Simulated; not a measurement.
## Ga_Si (+1) in a 72-atom cell of SiO2 (P3_121)

One charge state (+1) of a substitutional impurity in SiO2 (P3_121), run in a cell of 72 host atoms with 1 Si taken out and 1 Ga put in.

Method: plane-wave PAW DFT, r2SCAN; relaxation and single points of a defect supercell at fixed charge in a uniform background.

## (1) The starting structure

The cell holds 72 atoms: 23 Si, 48 O and 1 Ga. Its edges and angles: a = 9.842 Å, b = 9.842 Å, c = 10.833 Å, α = 90.0°, β = 90.0°, γ = 120.0°. It derives from SiO2 (space group P3_121). Nearest the centre at fractional (0.266, 0.266, 0.500): Ga10 at 0.00 Å, O9 at 1.61 Å, O14 at 1.61 Å, O16 at 1.62 Å, O4 at 1.62 Å, Si30 at 3.06 Å, Si38 at 3.06 Å, Si12 at 3.06 Å. The cell carries charge +1.

Coordinates:

```xyz
72
Lattice="9.8422 0.0000 0.0000 -4.9211 8.5236 0.0000 0.0000 0.0000 10.8331" Properties=species:S:1:pos:R:3 pbc="T T T"
Si    1.3066    2.2631    0.0000
Si   -1.1539    1.9987    3.6110
Si    2.3079    0.0000    1.8055
O     0.3072    1.7610    4.2497
O     0.7818    3.6474    0.6387
O    -1.0891    3.1152    2.4442
O     1.3715    1.1466    1.1668
O     3.2424    0.6144    2.9723
O     2.7678    2.5008    4.7778
Ga    1.3066    2.2631    5.4165
Si   -1.1539    1.9987    9.0276
Si    2.3079    0.0000    7.2220
O     0.3072    1.7610    9.6663
O     0.7818    3.6474    6.0552
O    -1.0891    3.1152    7.8608
O     1.3715    1.1466    6.5833
O     3.2424    0.6144    8.3889
O     2.7678    2.5008   10.1944
Si   -1.1539    6.5249    0.0000
Si   -3.6145    6.2605    3.6110
Si   -0.1527    4.2618    1.8055
O    -2.1533    6.0228    4.2497
O    -1.6787    7.9092    0.6387
O    -3.5496    7.3770    2.4442
O    -1.0891    5.4084    1.1668
O     0.7818    4.8762    2.9723
O     0.3072    6.7626    4.7778
Si   -1.1539    6.5249    5.4165
Si   -3.6145    6.2605    9.0276
Si   -0.1527    4.2618    7.2220
O    -2.1533    6.0228    9.6663
O    -1.6787    7.9092    6.0552
O    -3.5496    7.3770    7.8608
O    -1.0891    5.4084    6.5833
O     0.7818    4.8762    8.3889
O     0.3072    6.7626   10.1944
Si    6.2277    2.2631    0.0000
Si    3.7672    1.9987    3.6110
Si    7.2290    0.0000    1.8055
O     5.2283    1.7610    4.2497
O     5.7029    3.6474    0.6387
O     3.8320    3.1152    2.4442
O     6.2926    1.1466    1.1668
O     8.1635    0.6144    2.9723
O     7.6889    2.5008    4.7778
Si    6.2277    2.2631    5.4165
Si    3.7672    1.9987    9.0276
Si    7.2290    0.0000    7.2220
O     5.2283    1.7610    9.6663
O     5.7029    3.6474    6.0552
O     3.8320    3.1152    7.8608
O     6.2926    1.1466    6.5833
O     8.1635    0.6144    8.3889
O     7.6889    2.5008   10.1944
Si    3.7672    6.5249    0.0000
Si    1.3066    6.2605    3.6110
Si    4.7684    4.2618    1.8055
O     2.7678    6.0228    4.2497
O     3.2424    7.9092    0.6387
O     1.3715    7.3770    2.4442
O     3.8320    5.4084    1.1668
O     5.7029    4.8762    2.9723
O     5.2283    6.7626    4.7778
Si    3.7672    6.5249    5.4165
Si    1.3066    6.2605    9.0276
Si    4.7684    4.2618    7.2220
O     2.7678    6.0228    9.6663
O     3.2424    7.9092    6.0552
O     1.3715    7.3770    7.8608
O     3.8320    5.4084    6.5833
O     5.7029    4.8762    8.3889
O     5.2283    6.7626   10.1944
```

Known beforehand: the electronic dielectric constant, (2.49, 2.49, 2.52), and the static one, (4.64, 4.64, 4.86), computed on the host (DFPT, PBEsol, on the r2SCAN cell), and a cell off the functional's own equilibrium shifts the ionic part.

The cell's shortest repeat is 9.8 Å.

The run is spin-polarised, with the moment locked to 2 μB.

## (2) Relaxing the atoms, r2SCAN

Random displacements of about 0.05 Å break the site symmetry at the start, so that the relaxation can reach a distorted minimum if there is one. Forces are taken at one point at (¼, ¼, ¼). The cell holds 1 electron fewer than the neutral one, with a uniform background that keeps it neutral on the whole. The moment is locked at 2 μB to get this spin state; other moments, where tried, are runs of their own.

The input, qp1_M2.relax/input.yaml:

```yaml
crystal:
  lattice:
    - [4.92110207, 0.0, 0.0]
    - [-2.46055103, 4.2617994, 0.0]
    - [0.0, 0.0, 5.41653476]
  atoms:
    - { symbol: Si, position: [0.53102872, 0.53102872, 0.0] }
    - { symbol: Si, position: [0.0, 0.46897128, 0.66666667] }
    - { symbol: Si, position: [0.46897128, 0.0, 0.33333333] }
    - { symbol: O, position: [0.26903805, 0.413213, 0.78458424] }
    - { symbol: O, position: [0.586787, 0.85582505, 0.11791757] }
    - { symbol: O, position: [0.14417495, 0.73096195, 0.4512509] }
    - { symbol: O, position: [0.413213, 0.26903805, 0.21541576] }
    - { symbol: O, position: [0.73096195, 0.14417495, 0.5487491] }
    - { symbol: O, position: [0.85582505, 0.586787, 0.88208243] }
  supercell: [2, 2, 2]
  defects: [{ substitution: { at: 9, symbol: Ga } }]
total_charge: 1
basis:
  ecutwfc: 500
  xc_grid: 2
hamiltonian:
  xc: r2scan
  pseudopotentials: { kind: paw, paw: { folder: soft_1 } }
kpoints:
  mp_grid: { grid: [1, 1, 1], shift: [0.25, 0.25, 0.25] }
magnetization:
  spin_polarized: true
  initial_magnetization: 2
  spin_locking: { lock_magnetization: hard }
scf:
  occupations: { method: fixed }
  max_iter: 80
output:
  forces: true
  charged_corrections: { epsilon: [2.49, 2.49, 2.52], static_epsilon: [4.64, 4.64, 4.86] }
relax:
  f_tol: 0.02
  max_steps: 80
  random_displacement: { amplitude: 0.05, seed: 5027 }
checkpoint:
  write: "../qp1_M2.relax.run"
  compress: false
  write_wavefunctions: true
  write_every: 100000
```

Launch:

```
dft run input.yaml --threads 8 --pin off --max-ram 22609MiB --backend cpu --events-out ev --progress --plain --runs-dir out
```

Numbers of over 12 decimals in the logs are rounded to 6 here.

The program printed:

```text
[... repeated set-up lines and file paths are left out, and long positions are rounded to six places ...]
Warning: This run holds its total moment fixed (magnetization.spin_locking.lock_magnetization: hard) and mixes its density by anderson or broyden (scf.mixing.algorithm, typed or taken by auto). [...]
Engine: dft, aarch64-unknown-linux-gnu
Pseudopotentials: kind: paw
Pseudopotential: Si, paw, valence charge 4, recommended cutoff 500 eV (meta_gga), soft_1/Si.paw
Pseudopotential: O, paw, valence charge 6, recommended cutoff 500 eV (meta_gga), soft_1/O.paw
Pseudopotential: Ga, paw, valence charge 13, recommended cutoff 500 eV (meta_gga), soft_1/Ga.paw
Functional definition: r2SCAN
  parameter k0 = 0.174
  parameter k1 = 0.065
  parameter a1 = 4.9479
  exchange = r2scan_x(k0 = k0, k1 = k1, a1 = a1)
  correlation = r2scan_c
Crystal: 72 atoms, lattice volume = 908.797 Å³
Basis set: ecut = 500 eV, 23025 PW (Γ), exchange–correlation on 144×144×160 points (8 copies of the dense FFT grid, shifted against one another)
Bands: 269, of which v1, the nominal top of the filled ones, is band 196 counted from 1 (195 counted from 0)
Symmetry: 1 space group operations
k-points: 1
Non-local potential: Si, projectors of the file, l = 0: 2, l = 1: 2, l = 2: 1
Non-local potential: O, projectors of the file, l = 0: 2, l = 1: 2, l = 2: 1
Non-local potential: Ga, projectors of the file, l = 0: 2, l = 1: 2, l = 2: 3, l = 3: 1
PAW form: soft (Blöchl's): semilocal exchange-correlation on the pseudo side does not see the compensation charge
PAW frozen core: Si, regenerated for the run's functional (the file was generated under x = pbe(κ = 0.804, μ = 0.219515), c = pbe(β = 0.066725))
PAW frozen core: O, regenerated for the run's functional (the file was generated under x = pbe(κ = 0.804, μ = 0.219515), c = pbe(β = 0.066725))
PAW frozen core: Ga, regenerated for the run's functional (the file was generated under x = pbe(κ = 0.804, μ = 0.219515), c = pbe(β = 0.066725))
PAW one-centre angular grid: Si, 302 points (default); XC on 160 Gauss nodes
PAW one-centre angular grid: O, 302 points (default); XC on 160 Gauss nodes
PAW one-centre angular grid: Ga, 590 points (default); XC on 160 Gauss nodes
Initial density: superposition of atomic densities (chi_scale 0.1, normalization cell, long waves kept (reshape's long-wave potential 0.39 eV rms))
Starting moments: Σ|m| = 2 μB on 72 of 72 sites
Initial wavefunctions: pseudopotential atomic-orbital guess
Functional: x = r2scan, c = r2scan; τ floored in thin density (d = 2e-4 eV/Å³)
SCF iter   1: F=—  HF=-45900.454313 eV  |F-HF|=—  |Δ(HF+E_count)|=         —  Δρ=6.83e-2 (↑6.83e-2 ↓6.73e-2)  dr2=1.56e2  dr2_τ=4.07e0  dr2_m=2.73e-1  M=2.000 μB ∫|m|=2.035 μB  β_m=1.20  ethr=3.10e-3  ⟨swp⟩=5.0  Hψ=1940  notcnv=0  defer=140
preconditioner: auto → Resta (q_TF=auto, 2.372 Å⁻¹)  ε∞=2.6  [insulator: Δε(μ)=0.024 eV  Ē_g=19.424 eV  n_scr=212 (ndim 8)  ℏωp=24.4 eV  f_vac=0.005  ε∞_Penn≈2.6]
spin=Collinear: Resta preconditioning applied to the charge; magnetization (m = ρ↑ − ρ↓) channel mixes plain (no charge-response kernel on spin).
SCF iter   2: F=—  HF=-45868.218227 eV  |F-HF|=—  |Δ(HF+E_count)|=    3.22e1  Δρ=3.52e-2 (↑3.38e-2 ↓3.52e-2)  dr2=4.27e1  dr2_τ=4.62e-1  dr2_m=3.48e-1  M=2.000 μB ∫|m|=2.316 μB  β_m=1.20  ethr=3.10e-3  ⟨swp⟩=2.5  Hψ=956  notcnv=0  defer=140  κ⁻¹=1.0e0(r=1)
SCF iter   3: F=—  HF=-45863.964018 eV  |F-HF|=—  |Δ(HF+E_count)|=    4.25e0  Δρ=2.67e-2 (↑1.77e-2 ↓2.67e-2)  dr2=9.62e0  dr2_τ=2.34e-1  dr2_m=1.13e0  M=2.000 μB ∫|m|=2.552 μB  β_m=1.20  ethr=3.10e-3  ⟨swp⟩=3.0  Hψ=933  notcnv=0  defer=140  κ⁻¹=2.3e-1(r=2)
SCF iter   4: F=—  HF=-45864.217308 eV  |F-HF|=—  |Δ(HF+E_count)|=   2.53e-1  Δρ=1.53e-2 (↑1.38e-2 ↓1.53e-2)  dr2=4.22e0  dr2_τ=7.60e-2  dr2_m=9.32e-2  M=2.000 μB ∫|m|=2.368 μB  β_m=1.20  ethr=2.45e-3  ⟨swp⟩=2.0  Hψ=560  notcnv=0  defer=140  κ⁻¹=3.6e-2(r=3)
SCF iter   5: F=—  HF=-45864.472311 eV  |F-HF|=—  |Δ(HF+E_count)|=   2.55e-1  Δρ=1.42e-2 (↑8.98e-3 ↓1.42e-2)  dr2=3.23e0  dr2_τ=6.52e-2  dr2_m=3.07e-1  M=2.000 μB ∫|m|=2.371 μB  β_m=1.20  ethr=1.08e-3  ⟨swp⟩=2.5  Hψ=506  notcnv=0  defer=142  κ⁻¹=2.0e-2(r=4)
SCF iter   6: F=—  HF=-45864.511735 eV  |F-HF|=—  |Δ(HF+E_count)|=   3.94e-2  Δρ=9.47e-3 (↑7.54e-3 ↓9.47e-3)  dr2=1.25e0  dr2_τ=2.99e-2  dr2_m=9.05e-2  M=2.000 μB ∫|m|=2.306 μB  β_m=1.20  ethr=8.23e-4  ⟨swp⟩=2.5  Hψ=484  notcnv=0  defer=142  κ⁻¹=1.1e-2(r=5)
SCF iter   7: F=—  HF=-45864.641474 eV  |F-HF|=—  |Δ(HF+E_count)|=   1.30e-1  Δρ=7.21e-3 (↑3.78e-3 ↓7.21e-3)  dr2=7.74e-1  dr2_τ=1.70e-2  dr2_m=8.71e-2  M=2.000 μB ∫|m|=2.323 μB  β_m=1.20  ethr=3.18e-4  ⟨swp⟩=2.0  Hψ=778  notcnv=0  defer=142  κ⁻¹=8.1e-3(r=6)
SCF iter   8: F=—  HF=-45864.666622 eV  |F-HF|=—  |Δ(HF+E_count)|=   2.51e-2  Δρ=2.58e-3 (↑2.24e-3 ↓2.58e-3)  dr2=1.08e-1  dr2_τ=2.90e-3  dr2_m=6.53e-3  M=2.000 μB ∫|m|=2.294 μB  β_m=1.20  ethr=1.97e-4  ⟨swp⟩=2.0  Hψ=406  notcnv=0  defer=142  κ⁻¹=2.3e-3(r=7)
SCF iter   9: F=—  HF=-45864.706455 eV  |F-HF|=—  |Δ(HF+E_count)|=   3.98e-2  Δρ=2.42e-3 (↑1.02e-3 ↓2.42e-3)  dr2=1.06e-1  dr2_τ=1.74e-3  dr2_m=1.03e-2  M=2.000 μB ∫|m|=2.300 μB  β_m=1.20  ethr=2.75e-5  ⟨swp⟩=2.5  Hψ=779  notcnv=0  defer=142  κ⁻¹=6.6e-4(r=8)
SCF iter  10: F=—  HF=-45864.706970 eV  |F-HF|=—  |Δ(HF+E_count)|=   5.15e-4  Δρ=1.35e-3 (↑8.18e-4 ↓1.35e-3)  dr2=3.61e-2  dr2_τ=5.41e-4  dr2_m=2.66e-3  M=2.000 μB ∫|m|=2.294 μB  β_m=1.20  ethr=2.70e-5  ⟨swp⟩=2.0  Hψ=405  notcnv=0  defer=142  κ⁻¹=3.1e-4(r=8)
SCF iter  11: F=—  HF=-45864.712273 eV  |F-HF|=—  |Δ(HF+E_count)|=   5.30e-3  Δρ=1.22e-3 (↑5.46e-4 ↓1.22e-3)  dr2=2.21e-2  dr2_τ=3.92e-4  dr2_m=2.30e-3  M=2.000 μB ∫|m|=2.294 μB  β_m=1.20  ethr=9.22e-6  ⟨swp⟩=2.0  Hψ=406  notcnv=0  defer=142  κ⁻¹=2.9e-4(r=8)
SCF iter  12: F=—  HF=-45864.714347 eV  |F-HF|=—  |Δ(HF+E_count)|=   2.07e-3  Δρ=1.09e-3 (↑3.42e-4 ↓1.09e-3)  dr2=1.69e-2  dr2_τ=3.04e-4  dr2_m=2.24e-3  M=2.000 μB ∫|m|=2.292 μB  β_m=1.20  ethr=5.65e-6  ⟨swp⟩=2.0  Hψ=671  notcnv=0  defer=142  κ⁻¹=1.5e-4(r=8)
SCF iter  13: F=—  HF=-45864.714222 eV  |F-HF|=—  |Δ(HF+E_count)|=   1.25e-4  Δρ=3.84e-4 (↑2.75e-4 ↓3.84e-4)  dr2=2.54e-3  dr2_τ=4.27e-5  dr2_m=1.35e-4  M=2.000 μB ∫|m|=2.293 μB  β_m=1.20  ethr=4.31e-6  ⟨swp⟩=1.5  Hψ=403  notcnv=0  defer=142  κ⁻¹=2.3e-4(r=8)
SCF iter  14: F=—  HF=-45864.715681 eV  |F-HF|=—  |Δ(HF+E_count)|=   1.46e-3  Δρ=4.00e-4 (↑1.59e-4 ↓4.00e-4)  dr2=2.37e-3  dr2_τ=4.81e-5  dr2_m=2.90e-4  M=2.000 μB ∫|m|=2.294 μB  β_m=1.20  ethr=6.48e-7  ⟨swp⟩=2.0  Hψ=745  notcnv=0  defer=139  κ⁻¹=2.3e-4(r=8)
[...]
relax step  10: F+E_penalty+E_count = -45869.56504948 eV  Δ(F+E_penalty+E_count) = -2.017e-4 eV  max|allowed force component| = 3.905e-2 eV/Å  Δτ_max = 0.0158 Å  (14 SCF iters, dr2 threshold 9.09e-7 eV, accepted)
relax step  11: F+E_penalty+E_count = -45869.56562667 eV  Δ(F+E_penalty+E_count) = -5.772e-4 eV  max|allowed force component| = 1.597e-2 eV/Å  Δτ_max = 0.0074 Å  (15 SCF iters, dr2 threshold 9.95e-7 eV, accepted)
iter 1 solved again at ethr=1.18e-11 eV; its pass at ethr=3.10e-3 eV (dr2=4.64e-8 eV) is discarded
SCF iter   1: F=—  HF=-45869.565627 eV  |F-HF|=—  |Δ(HF+E_count)|=         —  Δρ=1.70e-6 (↑6.80e-7 ↓1.70e-6)  dr2=4.65e-8  dr2_τ=6.92e-10  dr2_m=4.93e-9  M=2.000 μB ∫|m|=2.303 μB  β_m=1.20  ethr=1.18e-11  ⟨swp⟩=1.0  Hψ=1224  notcnv=0  defer=132
SCF iter   2: F=—  HF=-45869.565627 eV  |F-HF|=—  |Δ(HF+E_count)|=   4.66e-9  Δρ=2.46e-6 (↑6.94e-7 ↓2.46e-6)  dr2=7.20e-8  dr2_τ=1.76e-9  dr2_m=1.49e-8  M=2.000 μB ∫|m|=2.303 μB  β_m=1.20  ethr=1.18e-11  ⟨swp⟩=2.0  Hψ=1462  notcnv=0  κ⁻¹=1.0e0(r=1)
SCF iter   3: F=—  HF=-45869.565627 eV  |F-HF|=—  |Δ(HF+E_count)|=   3.15e-9  Δρ=1.00e-6 (↑5.40e-7 ↓1.00e-6)  dr2=1.25e-8  dr2_τ=3.81e-10  dr2_m=2.19e-9  M=2.000 μB ∫|m|=2.303 μB  β_m=1.20  ethr=1.18e-11  ⟨swp⟩=3.0  Hψ=1013  notcnv=0  κ⁻¹=9.0e-2(r=2)
SCF iter   4: F=-45869.565627 eV  HF=-45869.565627 eV  |F-HF|=2.26e-9  |Δ(HF+E_count)|=   3.54e-9  Δρ=9.48e-7 (↑3.84e-7 ↓9.48e-7)  dr2=1.40e-8  dr2_τ=2.38e-10  dr2_m=1.53e-9  M=2.000 μB ∫|m|=2.303 μB  ethr=3.20e-12  ⟨swp⟩=3.0  Hψ=938  notcnv=0
SCF 12 converged in 4 iterations: F = -45869.565627 eV  dr2 = 1.40e-8
relax step  12: F+E_penalty+E_count = -45869.56562669 eV  Δ(F+E_penalty+E_count) = -1.989e-8 eV  max|allowed force component| = 1.593e-2 eV/Å  Δτ_max = 0.0000 Å  (4 SCF iters, accepted)
NSCF: frozen V_eff on 1 k-points
the band table was solved once a step of the walk had ended and its energy, with any forces and stress, was formed, with the checks that follow a solve (2914 applications of the Hamiltonian). They found nothing against the state; [...]
iter 1 solved again at ethr=3.34e-12 eV; its pass at ethr=3.10e-3 eV (dr2=1.31e-8 eV) is discarded
SCF iter   1: F=—  HF=-45869.565627 eV  |F-HF|=—  |Δ(HF+E_count)|=         —  Δρ=9.48e-7 (↑3.83e-7 ↓9.48e-7)  dr2=1.40e-8  dr2_τ=2.38e-10  dr2_m=1.53e-9  M=2.000 μB ∫|m|=2.303 μB  β_m=1.20  ethr=3.34e-12  ⟨swp⟩=2.0  Hψ=1886  notcnv=0
SCF iter   2: F=—  HF=-45869.565627 eV  |F-HF|=—  |Δ(HF+E_count)|=   2.81e-9  Δρ=2.19e-6 (↑3.58e-7 ↓2.19e-6)  dr2=5.67e-8  dr2_τ=1.28e-9  dr2_m=1.18e-8  M=2.000 μB ∫|m|=2.303 μB  β_m=1.20  ethr=3.34e-12  ⟨swp⟩=3.0  Hψ=1026  notcnv=0  κ⁻¹=1.0e0(r=1)
SCF iter   3: F=-45869.565627 eV  HF=-45869.565627 eV  |F-HF|=4.60e-9  |Δ(HF+E_count)|=  5.82e-10  Δρ=8.40e-7 (↑2.57e-7 ↓8.40e-7)  dr2=1.18e-8  dr2_τ=1.65e-10  dr2_m=1.32e-9  M=2.000 μB ∫|m|=2.303 μB  ethr=3.34e-12  ⟨swp⟩=2.5  Hψ=939  notcnv=0
SCF 13 converged in 3 iterations: F = -45869.565627 eV  dr2 = 1.18e-8
NSCF: frozen V_eff on 1 k-points
the band table was solved once a step of the walk had ended and its energy, with any forces and stress, was formed, with the checks that follow a solve (1866 applications of the Hamiltonian). They found nothing against the state; [...]
SCF converged after 3 iterations
Stability not checked: this state was not tested for a lower state beside it, because the mixer in use, unlike msr1, does not test its closes by its own steps (another_mixer; see scf.mixing.algorithm and scf.lower_state_search)
Magnetization: 2.0000 μB (197.0000 up, 195.0000 down)
Absolute magnetization: 2.3022 μB (∫|ρ↑−ρ↓|, with the PAW one-centre terms)
Spin contamination: 0.0064 ħ² per cell (⟨S²⟩ above its minimum at these occupations)
Per-site moments (μB) at R_I (Å): [(-0.000504091, 0.665978), (-0.00231289, 0.661437), (-0.000412586, 0.664135), [... 69 left out ...]
Free energy (F): -45869.565627 eV
Harris-Foulkes:  -45869.565627 eV  (|F-HF|=4.60e-9)
Internal energy: -45869.565627 eV  (E = F + TS)
E sigma→0 (E₀):  -45869.565627 eV
Fermi energy:    2.089263 (↑ 1.985682, ↓ 2.089263) eV
--- Per-component energies (eV) ---
  E_band       = -2021.584285
  E_kinetic    = 9438.535272
  E_local      = -25281.113335  (includes V_loc(G=0)·N_el)
  E_nonlocal   = 2884.869024
  E_hartree    = 9727.152837
  E_xc         = -4709.935141
  E_vxc        = -6206.570177  (∫ρ·V_xc dr)
  E_paw        = -21896.951517  (= ΣΔE_a)
  E_vpaw       = -2700.573223  (= ΣTr[D̂ρ^β])
  E_aug_tail   = 0.013605  (compensation charges beyond the density's cutoff)
  E_vtau       = 388.948740  (kinetic-family band-sum trace: ∫τ·v_τ [+ j·A + Jᵃ·Aᵃ] dr)
  E_ewald      = -16028.192172
  E_core_change = -3.944201  (= ΣΔE_core)
  E_smearing   = -0.000000  (= −TS)
  E_closure    = 0.000000  (closes the sum)
  E_deformation_potential = 11.906060  (in the stress; not in F)
  Σ components = -45869.565627   (vs F -45869.565627, Δ=0.00e0)
--- Forces (eV/Å), atoms counted from 1 ---
  atom   1  Si     0.00406945     0.00013536     0.00193218
  atom   2  Si     0.00403652     0.00270146     0.00761522
  [... 1 atom left out ...]
  atom   4  O     -0.01063817    -0.00181835    -0.00543775
  [... 4 atoms left out ...]
  atom   9  O     -0.01589292    -0.00246226     0.01035315
  atom  10  Ga     0.01399901     0.00599561     0.00416771
  [... 1 atom left out ...]
  atom  12  Si     0.00268638     0.00099207    -0.00804062
  [... 1 atom left out ...]
  atom  14  O      0.00784604    -0.00959567    -0.01087172
  [... 1 atom left out ...]
  atom  16  O     -0.00078995     0.00746778    -0.00542938
  [... 13 atoms left out ...]
  atom  30  Si     0.00313887     0.00333846     0.00773911
  [... 1 atom left out ...]
  atom  32  O      0.00091248    -0.00296779    -0.00306679
  [... 5 atoms left out ...]
  atom  38  Si    -0.00357748    -0.00333664    -0.00786857
  [... 34 atoms left out ...]
  max |Σ_I F_I| component: 1.03e-3 eV/Å
--- Charged-cell corrections in eV (Makov–Payne, q = +1.000 e, ε = [4.640, 4.640, 4.860]) ---
  F (periodic)     = -45869.565627  (uncorrected; the corrections below are reported, never added to it)
  E_corr1          = +0.447975  (monopole, q²α_M/2ε̄L, of the cell on which ε is isotropic)
  F Makov-Payne    = -45869.117652  (F + E_corr1; no measured alignment; for a localised charge, not one spread in a band: unchecked)
  no potential alignment in this run, which stands beside a crystal: run the host's input off dft write-host-input, and read the two finished runs by dft place-levels (neither reads a slab, a wire or a sheet, whose cell leaves a vacuum)
--- Band table (eV) ---
  k-point 0 ↑: bands = ["-18.1748", "-18.0833", "-17.9863", "-17.9487", [... 261 left out ...] "14.9205", "14.9830", "15.0463", "15.0796"]
  k-point 0 ↓: bands = ["-18.1234", "-18.0156", "-17.9441", "-17.9003", [... 261 left out ...] "14.9481", "15.0007", "15.0655", "15.0956"]
--- Relaxed structure (12 steps of the walk, 12 accepted, 0 SCFs on fresh bases) ---
  F+E_penalty+E_count = -45869.56562669 eV   max|allowed force component| = 1.593e-2 eV/Å
  atoms:
    - { symbol: Si, position: [0.269896, 0.269620, -0.000362] }
    - { symbol: Si, position: [-0.004428, 0.228827, 0.328845] }
    [... 1 atom left out ...]
    - { symbol: O, position: [0.132717, 0.195348, 0.375025] }
    [... 4 atoms left out ...]
    - { symbol: O, position: [0.460642, 0.307990, 0.439638] }
    - { symbol: Ga, position: [0.275601, 0.277137, 0.499256] }
    [... 1 atom left out ...]
    - { symbol: Si, position: [0.229462, -0.003211, 0.671494] }
    [... 1 atom left out ...]
    - { symbol: O, position: [0.302861, 0.460581, 0.557631] }
    [... 1 atom left out ...]
    - { symbol: O, position: [0.197005, 0.132694, 0.621984] }
    [... 13 atoms left out ...]
    - { symbol: Si, position: [0.229707, 0.510416, 0.670444] }
    [... 1 atom left out ...]
    - { symbol: O, position: [0.292544, 0.935490, 0.558197] }
    [... 5 atoms left out ...]
    - { symbol: Si, position: [0.511168, 0.230833, 0.329739] }
    [... 34 atoms left out ...]
```

Run time: 16 min. Hardware: 8 threads of Arm Neoverse V2, shared host; peak memory 3.8 GiB; 54 min of CPU time.

The steps of the relaxation:

```tsv
step	energy less that of the first step (eV)	largest force component (eV/Å)
1	0.0000	7.5601
2	-2.9979	3.3404
3	-4.7731	0.3723
4	-4.8093	0.2843
5	-4.8361	0.1418
6	-4.8369	0.1390
7	-4.8465	0.0832
8	-4.8476	0.0519
9	-4.8489	0.0483
10	-4.8491	0.0390
11	-4.8497	0.0160
12	-4.8497	0.0159
```

The atoms that moved most (Å, from the sites as typed, ahead of the random displacement, the mean shift of all atoms taken out):

```tsv
atom	dx	dy	dz	length
O14	-0.066	0.280	-0.016	0.288
O9	0.252	0.126	-0.016	0.282
O4	0.039	-0.095	-0.188	0.214
O16	-0.084	-0.014	0.153	0.176
O34	-0.119	0.096	0.070	0.168
O40	0.132	-0.047	-0.051	0.149
Si38	0.129	-0.030	-0.040	0.139
Si30	-0.097	0.090	0.040	0.138
```

The largest force component ends at 0.0159 eV/Å, within the tolerance of 0.02 eV/Å. The energy fell by 4.85 eV, counted from the randomly displaced start.

Neighbours of Ga10 at the end:

```tsv
atom	distance (Å)
O14	1.802
O9	1.809
O16	1.813
O4	1.818
Si2	3.150
Si30	3.155
Si38	3.164
Si12	3.170
```

[end of part 1 of 2]

[Logs are printed without paths, hosts, clocks, repeated set-up lines and the standing remarks that a program may print on its own settings, such as how far it seeks lower states.]

[Hosts, paths, dates, database ids (printed as entryN), source tags and the programs' standing remarks are cut or masked in the printed files.]

[A defect's name tells the site on which it was built; relaxed atoms can leave that site.]

[For some hosts the program warned that the k-mesh of the response run may be too coarse for force constants and the static dielectric constant; such warnings are not shown here.]
